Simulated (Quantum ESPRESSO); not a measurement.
# The (100) face of CsCl-type BaZn (slab Ba2Zn3): surface electronic structure, part 10 of 10

How far below the vacuum do the levels of the (100) face of CsCl-type BaZn (slab Ba2Zn3) lie, and where along the normal do they sit? Spin–orbit coupling is left out of the bands unless a step names it.

Quantum ESPRESSO 7.5; DFT, LDA, plane waves, ultrasoft GBRV pseudopotentials, scalar-relativistic.

So far, work function, upper face (eV): step 7 (planar potential and vacuum level) 4.08; step 11 (n bands 52) 3.83.

### 13. Before relaxation: bands

The bands are solved at chosen points on the fixed potential, and their plane-wave coefficients give each state's share by layer.

bands.in reads:

```
&control
  calculation = 'bands'
  prefix = 'pes'
  outdir = './tmp'
  pseudo_dir = './pp'
  verbosity = 'high'
/
&system
  ibrav = 0
  nat = 5
  ntyp = 2
  ecutwfc = 40.0
  ecutrho = 200.0
  occupations = 'smearing'
  nbnd = 52
  smearing = 'fd'
  degauss = 0.00367
/
&electrons
  conv_thr = 3e-08
  mixing_beta = 0.3
  electron_maxstep = 120
  mixing_mode = 'local-TF'
  diago_full_acc = .true.
/
ATOMIC_SPECIES
Zn 65.3800 zn_lda_v1.uspp.F.UPF
Ba 137.3270 ba_lda_v1.uspp.F.UPF
CELL_PARAMETERS angstrom
 4.078513340 0.000000000 0.000000000
 0.000000000 4.078513340 0.000000000
 0.000000000 0.000000000 21.157026680
ATOMIC_POSITIONS crystal
Zn 0.500000000 0.500000000 0.692773465
Ba 1.000000000 1.000000000 0.596386732
Zn 0.500000000 0.500000000 0.500000000
Ba 1.000000000 1.000000000 0.403613268
Zn 0.500000000 0.500000000 0.307226535
K_POINTS crystal
48
 0.50000000 0.50000000 0.00000000 1
 0.47500000 0.47500000 0.00000000 1
 0.45000000 0.45000000 0.00000000 1
 0.42500000 0.42500000 0.00000000 1
 0.40000000 0.40000000 0.00000000 1
 0.37500000 0.37500000 0.00000000 1
 ! [... 40 more points ...]
 0.50000000 0.42857143 0.00000000 1
 0.50000000 0.46428571 0.00000000 1
```

On the command line:

```sh
OMP_NUM_THREADS=1 mpirun -n 4 pw.x -nk 4 -in bands.in > bands.out
```

The program printed:

```text
[banner, memory and clock lines left out]
Program PWSCF v.7.5 starts

          URL

     Atomic positions and unit cell read from directory:
     ./tmp/pes.save/

     Message from routine setup:
     using ibrav=0 with symmetry is DISCOURAGED, use correct ibrav instead

     G-vector sticks info

     bravais-lattice index     =            0
     lattice parameter (alat)  =       7.7073  a.u.
     unit-cell volume          =    2374.9529 (a.u.)^3
     number of atoms/cell      =            5
     number of atomic types    =            2
     number of electrons       =        80.00
     number of Kohn-Sham states=           52
     kinetic-energy cutoff     =      40.0000  Ry
     charge density cutoff     =     200.0000  Ry
     Exchange-correlation= SLA  PZ   NOGX NOGC
                           (   1   1   0   0   0   0   0)

     celldm(1)=   7.707273  celldm(2)=   0.000000  celldm(3)=   0.000000
     celldm(4)=   0.000000  celldm(5)=   0.000000  celldm(6)=   0.000000

     crystal axes: (cart. coord. in units of alat)
               a(1) = (   1.000000   0.000000   0.000000 )
               a(2) = (   0.000000   1.000000   0.000000 )
               a(3) = (   0.000000   0.000000   5.187436 )

     reciprocal axes: (cart. coord. in units 2 pi/alat)
               b(1) = (  1.000000  0.000000  0.000000 )
               b(2) = (  0.000000  1.000000  0.000000 )
               b(3) = (  0.000000  0.000000  0.192773 )

     PseudoPot. # 1 for Zn read from file:
     ./pp/zn_lda_v1.uspp.F.UPF
     Pseudo is Ultrasoft, Zval = 20.0
     Generated by new atomic code, or converted to UPF format
     Using radial grid of  943 points,  6 beta functions with:
                l(1) =   0
                l(2) =   0
                l(3) =   1
                l(4) =   1
                l(5) =   2
                l(6) =   2
     Q(r) pseudized with  8 coefficients,  rinner =    1.100   1.100   1.100
                                                       1.100   1.100

     PseudoPot. # 2 for Ba read from file:
     ./pp/ba_lda_v1.uspp.F.UPF
     Pseudo is Ultrasoft + core correction, Zval = 10.0
     Generated by new atomic code, or converted to UPF format
     Using radial grid of  907 points,  7 beta functions with:
                l(1) =   0
                l(2) =   0
                l(3) =   1
                l(4) =   1
                l(5) =   2
                l(6) =   2
                l(7) =   3
     Q(r) pseudized with  6 coefficients,  rinner =    1.700   1.700   1.700
                                                       1.700   1.700   1.700
                                                       1.700

     atomic species   valence    mass     pseudopotential
     Zn               20.00    65.38000     Zn( 1.00)
     Ba               10.00   137.32700     Ba( 1.00)

     16 Sym. Ops., with inversion, found

                                    s                        frac. trans.

      isym =  1     identity

 cryst.   s( 1) = (     1          0          0      )
                  (     0          1          0      )
                  (     0          0          1      )

 cart.    s( 1) = (  1.0000000  0.0000000  0.0000000 )
                  (  0.0000000  1.0000000  0.0000000 )
                  (  0.0000000  0.0000000  1.0000000 )

      isym =  2     180 deg rotation - cart. axis [0,0,1]

 cryst.   s( 2) = (    -1          0          0      )
                  (     0         -1          0      )
                  (     0          0          1      )

 cart.    s( 2) = ( -1.0000000  0.0000000  0.0000000 )
                  (  0.0000000 -1.0000000  0.0000000 )
                  (  0.0000000  0.0000000  1.0000000 )

      isym =  3     180 deg rotation - cart. axis [0,1,0]

 cryst.   s( 3) = (    -1          0          0      )
                  (     0          1          0      )
                  (     0          0         -1      )

 cart.    s( 3) = ( -1.0000000  0.0000000  0.0000000 )
                  (  0.0000000  1.0000000  0.0000000 )
                  (  0.0000000  0.0000000 -1.0000000 )

      isym =  4     180 deg rotation - cart. axis [1,0,0]

 cryst.   s( 4) = (     1          0          0      )
                  (     0         -1          0      )
                  (     0          0         -1      )

 cart.    s( 4) = (  1.0000000  0.0000000  0.0000000 )
                  (  0.0000000 -1.0000000  0.0000000 )
                  (  0.0000000  0.0000000 -1.0000000 )

      isym =  5     180 deg rotation - cart. axis [1,1,0]

 cryst.   s( 5) = (     0          1          0      )
[...]
cart.    s( 5) = (  0.0000000  1.0000000  0.0000000 )
[...]
isym =  6     180 deg rotation - cart. axis [1,-1,0]

 cryst.   s( 6) = (     0         -1          0      )
[...]
cart.    s( 6) = (  0.0000000 -1.0000000  0.0000000 )
[...]
isym =  7      90 deg rotation - cart. axis [0,0,-1]

 cryst.   s( 7) = (     0         -1          0      )
[...]
cart.    s( 7) = (  0.0000000  1.0000000  0.0000000 )
[...]
isym =  8      90 deg rotation - cart. axis [0,0,1]

 cryst.   s( 8) = (     0          1          0      )
[...]
cart.    s( 8) = (  0.0000000 -1.0000000  0.0000000 )
[...]
isym =  9     inversion

 cryst.   s( 9) = (    -1          0          0      )
[...]
cart.    s( 9) = ( -1.0000000  0.0000000  0.0000000 )
[...]
isym = 10     inv. 180 deg rotation - cart. axis [0,0,1]

 cryst.   s(10) = (     1          0          0      )
[...]
cart.    s(10) = (  1.0000000  0.0000000  0.0000000 )
[...]
isym = 11     inv. 180 deg rotation - cart. axis [0,1,0]

 cryst.   s(11) = (     1          0          0      )
[...]
cart.    s(11) = (  1.0000000  0.0000000  0.0000000 )
[...]
isym = 12     inv. 180 deg rotation - cart. axis [1,0,0]

 cryst.   s(12) = (    -1          0          0      )
[...]
cart.    s(12) = ( -1.0000000  0.0000000  0.0000000 )
[...]
isym = 13     inv. 180 deg rotation - cart. axis [1,1,0]

 cryst.   s(13) = (     0         -1          0      )
[...]
cart.    s(13) = (  0.0000000 -1.0000000  0.0000000 )
[...]
isym = 14     inv. 180 deg rotation - cart. axis [1,-1,0]

 cryst.   s(14) = (     0          1          0      )
[...]
cart.    s(14) = (  0.0000000  1.0000000  0.0000000 )
[...]
Dynamical RAM for           G-vectors:       7.12 MB

     Dynamical RAM for          h,s,v(r/c):       0.50 MB

     Dynamical RAM for          <psi|beta>:       0.08 MB

     Dynamical RAM for                 psi:      16.10 MB

     Dynamical RAM for                hpsi:      16.10 MB

     Dynamical RAM for                spsi:      16.10 MB

     Dynamical RAM for      wfcinit/wfcrot:      16.16 MB

     Dynamical RAM for           addusdens:     155.10 MB

     The potential is recalculated from file :
     ./tmp/pes.save/charge-density

     negative rho (up, down):  1.811E-01 0.000E+00
     Starting wfcs are   65 randomized atomic wfcs

     Band Structure Calculation
     Davidson diagonalization with overlap

     Computing kpt #:     1  of    12 on this pool

     Computing kpt #:     2  of    12 on this pool

     Computing kpt #:     3  of    12 on this pool

     Computing kpt #:     4  of    12 on this pool

     Computing kpt #:     5  of    12 on this pool

     Computing kpt #:     6  of    12 on this pool

     Computing kpt #:     7  of    12 on this pool

     Computing kpt #:     8  of    12 on this pool

     Computing kpt #:     9  of    12 on this pool

     Computing kpt #:    10  of    12 on this pool

     Computing kpt #:    11  of    12 on this pool

     Computing kpt #:    12  of    12 on this pool

     ethr =  3.75E-11,  avg # of iterations = 39.7

     End of band structure calculation

          k = 0.5000 0.5000 0.0000 ( 10140 PWs)   bands (ev):

  -123.7947-123.7947-123.5052 -78.4262 -78.4262 -78.4170 -78.4170 -78.4170
   -78.4170 -78.1241 -78.1241 -78.1171 -26.7196 -26.6994 -12.2199 -12.2199
   -12.1781 -12.1781 -11.9991 -11.7262  -5.5967  -5.5936  -5.5881  -5.5881
    -5.5879  -5.5879  -5.5677  -5.5639  -5.5208  -5.5208  -5.2971  -5.2810
    -5.2810  -5.2482  -5.2123  -1.9600  -1.3356  -0.3570   0.8048   0.8048
     1.7722   1.8194   1.8194   2.5777   2.5777   3.2733   3.7205   5.0117
     5.6519   5.8612   5.8612   6.5730

          k = 0.4750 0.4750 0.0000 ( 10145 PWs)   bands (ev):

  -123.7947-123.7947-123.5052 -78.4262 -78.4262 -78.4170 -78.4170 -78.4170
   -78.4170 -78.1241 -78.1241 -78.1171 -26.7201 -26.6999 -12.2178 -12.2170
   -12.1758 -12.1752 -12.0001 -11.7271  -5.5965  -5.5935  -5.5882  -5.5880
    -5.5879  -5.5878  -5.5677  -5.5639  -5.5215  -5.5215  -5.2970  -5.2812
    -5.2809  -5.2484  -5.2130  -1.9554  -1.3383  -0.4181   0.8154   0.8832
     1.6133   1.8286   2.0007   2.4846   2.5812   3.3451   3.7503   4.9896
     5.5244   5.8508   5.9933   6.5116

          k = 0.4500 0.4500 0.0000 ( 10139 PWs)   bands (ev):

  -123.7947-123.7947-123.5052 -78.4262 -78.4262 -78.4170 -78.4170 -78.4170
   -78.4170 -78.1241 -78.1241 -78.1171 -26.7217 -26.7015 -12.2116 -12.2083
   -12.1689 -12.1668 -12.0031 -11.7297  -5.5957  -5.5932  -5.5886  -5.5878
    -5.5877  -5.5876  -5.5678  -5.5642  -5.5233  -5.5233  -5.2968  -5.2817
    -5.2806  -5.2487  -5.2151  -1.9429  -1.3478  -0.5647   0.8472   1.0772
     1.4649   1.8562   2.2157   2.2970   2.5916   3.4618   3.8458   4.8943
     5.4098   5.8141   6.1128   6.3491

          k = 0.4250 0.4250 0.0000 ( 10121 PWs)   bands (ev):

  -123.7947-123.7947-123.5052 -78.4262 -78.4262 -78.4170 -78.4170 -78.4170
   -78.4170 -78.1241 -78.1241 -78.1171 -26.7242 -26.7040 -12.2011 -12.1940
[...]
5.3908   5.7352   6.0775   6.1450

          k = 0.4000 0.4000 0.0000 ( 10107 PWs)   bands (ev):

  -123.7947-123.7947-123.5052 -78.4262 -78.4262 -78.4170 -78.4170 -78.4170
[...]
5.3858   5.5973   5.9501   5.9626

          k = 0.3750 0.3750 0.0000 ( 10143 PWs)   bands (ev):

  -123.7947-123.7947-123.5052 -78.4262 -78.4262 -78.4170 -78.4170 -78.4170
[...]
5.2731   5.4015   5.8441   5.9163

          k = 0.3500 0.3500 0.0000 ( 10151 PWs)   bands (ev):

  -123.7947-123.7947-123.5052 -78.4262 -78.4262 -78.4170 -78.4170 -78.4170
[...]
5.0683   5.1685   5.7969   6.0100

          k = 0.3250 0.3250 0.0000 ( 10145 PWs)   bands (ev):

  -123.7947-123.7947-123.5052 -78.4262 -78.4262 -78.4170 -78.4170 -78.4170
[...]
4.8821   4.9216   5.8019   5.8431

          k = 0.3000 0.3000 0.0000 ( 10141 PWs)   bands (ev):

  -123.7947-123.7947-123.5052 -78.4262 -78.4262 -78.4170 -78.4170 -78.4170
[...]
4.6782   4.7760   5.6791   5.8434

          k = 0.2750 0.2750 0.0000 ( 10125 PWs)   bands (ev):

  -123.7947-123.7947-123.5052 -78.4262 -78.4262 -78.4170 -78.4170 -78.4170
[...]
4.4518   4.7634   5.5471   5.9196

          k = 0.2500 0.2500 0.0000 ( 10123 PWs)   bands (ev):

  -123.7947-123.7947-123.5052 -78.4262 -78.4262 -78.4170 -78.4170 -78.4170
[...]
4.2553   4.8199   5.4492   5.9982

          k = 0.2250 0.2250 0.0000 ( 10129 PWs)   bands (ev):

  -123.7947-123.7947-123.5052 -78.4262 -78.4262 -78.4170 -78.4170 -78.4170
[...]
4.3759   4.9110   5.3848   5.8140

          k = 0.2000 0.2000 0.0000 ( 10107 PWs)   bands (ev):

  -123.7947-123.7947-123.5052 -78.4262 -78.4262 -78.4170 -78.4170 -78.4170
[...]
4.5847   5.0113   5.3508   5.6574

          k = 0.1750 0.1750 0.0000 ( 10115 PWs)   bands (ev):

  -123.7947-123.7947-123.5052 -78.4262 -78.4262 -78.4170 -78.4170 -78.4170
[...]
4.6657   5.1111   5.3417   5.5683

          k = 0.1500 0.1500 0.0000 ( 10111 PWs)   bands (ev):

  -123.7947-123.7947-123.5052 -78.4262 -78.4262 -78.4170 -78.4170 -78.4170
[...]
4.6142   5.2218   5.3508   5.5328

          k = 0.1250 0.1250 0.0000 ( 10123 PWs)   bands (ev):

  -123.7947-123.7947-123.5052 -78.4262 -78.4262 -78.4170 -78.4170 -78.4169
[...]
4.4836   5.3715   5.3737   5.5004

[...]
k = 0.5000 0.2143 0.0000 ( 10148 PWs)   bands (ev):

  -123.7947-123.7947-123.5052 -78.4262 -78.4262 -78.4170 -78.4170 -78.4170
[...]
4.6148   5.1318   5.2086   6.1425

          k = 0.5000 0.2500 0.0000 ( 10146 PWs)   bands (ev):

  -123.7947-123.7947-123.5052 -78.4262 -78.4262 -78.4170 -78.4170 -78.4170
[...]
4.6117   5.0110   5.2843   6.1871

          k = 0.5000 0.2857 0.0000 ( 10152 PWs)   bands (ev):

  -123.7947-123.7947-123.5052 -78.4262 -78.4262 -78.4170 -78.4170 -78.4170
[...]
4.6625   4.9285   5.4026   6.2681

          k = 0.5000 0.3214 0.0000 ( 10138 PWs)   bands (ev):

  -123.7947-123.7947-123.5052 -78.4262 -78.4262 -78.4170 -78.4170 -78.4170
[...]
4.8854   4.9009   5.5788   6.3396

          k = 0.5000 0.3571 0.0000 ( 10144 PWs)   bands (ev):

  -123.7947-123.7947-123.5052 -78.4262 -78.4262 -78.4170 -78.4170 -78.4170
[...]
4.9223   5.2772   5.8137   6.3636

          k = 0.5000 0.3929 0.0000 ( 10130 PWs)   bands (ev):

  -123.7947-123.7947-123.5052 -78.4262 -78.4262 -78.4170 -78.4170 -78.4170
[...]
5.1028   5.6034   6.0813   6.3104

          k = 0.5000 0.4286 0.0000 ( 10138 PWs)   bands (ev):

  -123.7947-123.7947-123.5052 -78.4262 -78.4262 -78.4170 -78.4170 -78.4170
[...]
-5.5877  -5.5876  -5.5678  -5.5642  -5.5233  -5.5233  -5.2968  -5.2812
    -5.2811  -5.2488  -5.2151  -1.9411  -1.3468  -0.5697   0.8541   1.0797
     1.4806   1.8046   2.2530   2.2939   2.5630   3.5110   3.8274   4.9508
     5.3027   5.7999   6.1780   6.3326

          k = 0.5000 0.4643 0.0000 ( 10138 PWs)   bands (ev):

  -123.7947-123.7947-123.5052 -78.4262 -78.4262 -78.4170 -78.4170 -78.4170
   -78.4170 -78.1241 -78.1241 -78.1171 -26.7201 -26.6999 -12.2215 -12.2133
   -12.1793 -12.1716 -12.0001 -11.7271  -5.5965  -5.5935  -5.5882  -5.5881
    -5.5879  -5.5879  -5.5677  -5.5639  -5.5215  -5.5215  -5.2970  -5.2811
    -5.2810  -5.2484  -5.2130  -1.9552  -1.3383  -0.4195   0.8173   0.8833
     1.6165   1.8159   2.0107   2.4892   2.5721   3.3512   3.7491   4.9936
     5.5094   5.8572   5.9975   6.5098

     XML data file, pseudopotentials, collected wavefunctions

                                        0.00s GPU  (     527 calls)
```

Wall time 52 s (4 MPI ranks of Intel Xeon 6975P-C (Granite Rapids), shared host).

A(k,E), total over k along the path and E. Zero: Fermi level.

Ten even steps from '_' (0.1 eV⁻¹) to '@' (15.5 eV⁻¹), each cell a mean:
```
__________..........::::::::::--::....________......::______
____........::::::::::..........::::....................____
..........::..........::::::::....::::::::::..::::::........
..______..::..........______............::::::..__....____..
......::....::::::....______....................______......
..::::....__................................................
::........::::..______......____....__________..::::::::..::
..........________________________....____________..........
..________________________________________________________..
____________________________________________________________
____________________________________________________________
____________________________________________________________
____......____________________________________..........____
______..........__________________....::::::::........______
____________......______________......______________________
________________..______________..__________________________
____________________________________________________________
____________________________________________________________
____________________________________________________________
............................................................
@@@@@@@@@@@@@@@@@@@@@@@@@@@@@@@@@@@@@@@@@@@@@@@@@@@@@@@@@@@@
======++++++++++++++++++++++++++++++++++++++++++++++++======
```
Columns: k along the path (Å⁻¹) from 0 to 2.63; rows upwards: E (eV) from -7.7 to 3.18.

Peaks of A(k,E) at the labelled points: for each region the eleven nearest the zero at most, each over 6 % of that point's highest, and the highest may be left out; weight and spread sum the levels within three half widths or 0.3 eV, so near peaks share levels. Peaks of the spectral function, the first 40 of 77 rows:

```tsv
point	weight on	E (eV)	A (1/eV)	weight near the peak	rms spread of levels (eV)
M	total	-7.22	22.65	15	0.148
M	total	-3.6	2.344	1	0
M	total	-2.98	2.374	1	0
M	total	-2	2.335	1	0
M	total	-0.84	4.5	2	0
M	total	0.16	6.549	3	0.022
M	total	0.94	4.648	2	0
M	total	1.62	2.634	1	0
M	total	2.06	2.498	2	0.224
M	top	-7.22	10.27	5.022	0.038
M	top	-3.6	0.646	0.262	0
M	top	-2.98	1.071	0.47	0
M	top	-2	0.745	0.319	0
M	top	-0.84	0.929	0.391	0
M	top	0.16	2.751	1.274	0.021
M	top	0.92	1.694	0.728	0
M	top	1.64	0.728	0.677	0.215
M	top	2.08	1.025	0.43	0
M	middle	-6.92	10.04	4.956	0.041
M	middle	-3.6	1.053	0.475	0
M	middle	-2	0.844	0.363	0
M	middle	-0.84	2.642	1.218	0
M	middle	0.14	1.059	0.451	0.023
M	middle	0.94	1.262	0.543	0
M	middle	1.62	1.178	0.505	0
Γ	total	-7.22	22.96	15	0.144
Γ	total	-5.14	2.441	1	0
Γ	total	-4.48	2.398	1	0
Γ	total	-3.58	2.285	1	0
Γ	total	-1.18	2.248	1	0
Γ	total	0	2.483	1	0
Γ	total	0.52	2.972	2	0.131
Γ	total	0.74	2.921	2	0.131
Γ	total	2.02	5.84	4	0.129
Γ	total	3	4.77	2	0
Γ	top	-7.22	10.35	5.017	0.031
Γ	top	-5.14	0.7	0.276	0
Γ	top	-4.48	1.102	0.481	0
Γ	top	-3.58	0.695	0.299	0
Γ	top	-1.18	0.809	0.36	0
```

### 14. Another try: self-consistent run

In this try the input is made faulty on purpose, to show what that does.

This step: DFT, LDA, plane waves, ultrasoft GBRV pseudopotentials, scalar-relativistic; changed: nbnd = 38 (Quantum ESPRESSO 7.5).

scf.in reads:

```
&control
  calculation = 'scf'
  prefix = 'pes'
  outdir = './tmp'
  pseudo_dir = './pp'
  tprnfor = .true.
/
&system
  ibrav = 0
  nat = 5
  ntyp = 2
  ecutwfc = 40.0
  ecutrho = 200.0
  occupations = 'smearing'
  nbnd = 38
  smearing = 'fd'
  degauss = 0.00367
/
&electrons
  conv_thr = 3e-08
  mixing_beta = 0.3
  electron_maxstep = 50
  mixing_mode = 'local-TF'
/
ATOMIC_SPECIES
Zn 65.3800 zn_lda_v1.uspp.F.UPF
Ba 137.3270 ba_lda_v1.uspp.F.UPF
CELL_PARAMETERS angstrom
 4.078513210 0.000000000 0.000000000
 0.000000000 4.078513210 0.000000000
 0.000000000 0.000000000 21.157026250
ATOMIC_POSITIONS crystal
Zn 0.500000000 0.500000000 0.666378080
Ba 1.000000000 1.000000000 0.590909530
Zn 0.500000000 0.500000000 0.500000000
Ba 1.000000000 1.000000000 0.409090470
Zn 0.500000000 0.500000000 0.333621920
K_POINTS automatic
10 10 1 0 0 0
```

On the command line:

```sh
OMP_NUM_THREADS=1 mpirun -n 4 pw.x -nk 4 -in scf.in > scf.out
```

The program printed:

```text
[banner, memory and clock lines left out]
Program PWSCF v.7.5 starts

          URL

 %%%%%%%%%%%%%%%%%%%%%%%%%%%%%%%%%%%%%%%%%%%%%%%%%%%%%%%%%%%%%%%%%%%%%%%%%%%%%%
     Error in routine setup (1):
     too few bands
 %%%%%%%%%%%%%%%%%%%%%%%%%%%%%%%%%%%%%%%%%%%%%%%%%%%%%%%%%%%%%%%%%%%%%%%%%%%%%%

     stopping ...
MPI_ABORT was invoked on rank 2 in communicator MPI_COMM_WORLD
  Errorcode: 1

NOTE: invoking MPI_ABORT causes Open MPI to kill all MPI processes.
You may or may not see output from other processes, depending on
exactly when Open MPI kills them.

"abort". This may have caused other processes in the application to be
terminated by signals sent by prterun (as reported here).
```

Wall time 0.73 s (4 MPI ranks).

The run ended with an error.

The fault put into the input: too few bands (nbnd = 38).

### 15. Summary of results

- work function: 4.08 eV
- Zn 3d centre of the filled part above −10 eV, from the plotted curve, layer 1: -7.24 eV
- Zn 3d centre of the filled part above −10 eV, from the plotted curve, layer 3: -7.00 eV

What this shows: The Fermi level of the (100) face of CsCl-type BaZn (slab Ba2Zn3) lies 4.08 eV below the vacuum. No level with weight over 0.3 between −3.0 and 3.0 eV at the labelled points has over 36 % of its weight in the top region and under 6 % in the middle, the test used here for a surface state; levels near these limits can still be surface states of a thicker slab. At 21.2 eV the valence spectrum has its highest listed peaks within 10.8 eV at 0.3 eV (Ba 5d), 3.4 eV (Ba 5d) and 7.2 eV (Zn 3d). At 1486.7 eV the valence spectrum has its highest listed peak within 13 eV at 7.2 eV (Zn 3d). The shell named is the one with most of the intensity, cross sections included, not always the one with most states there. In the main run, from 1486.7 eV towards hard X-rays the Ba 5s share grows by 17 points, as its cross section falls more slowly with photon energy than those of the shells it gains on. The structure comes from a computed Materials Project entry, not from a measurement. Semilocal functionals put filled localised shells such as Zn 3d too near the top of the filled states. Small or evenly spaced maxima in the DOS and spectra can be ripples of the k-mesh or the slab's few quantum-well levels. Spin–orbit coupling is left out, which matters for the heavy atoms here. The slab's own atoms span 7.0 Å, so bulk bands appear as a few quantum-well levels, and states of the two faces can mix.

[Logs are printed without paths, hosts, clocks, repeated set-up lines and the standing remarks that a program may print on its own settings, such as how far it seeks lower states.]

[Hosts, paths, dates, database ids (printed as entryN), source tags and the programs' standing remarks are cut or masked in the printed files.]

[Maps of the electrostatic potential energy from the unnamed code leave out the sawtooth potential of an applied field or a dipole correction, so their vacuum need not be flat; work functions include it.]
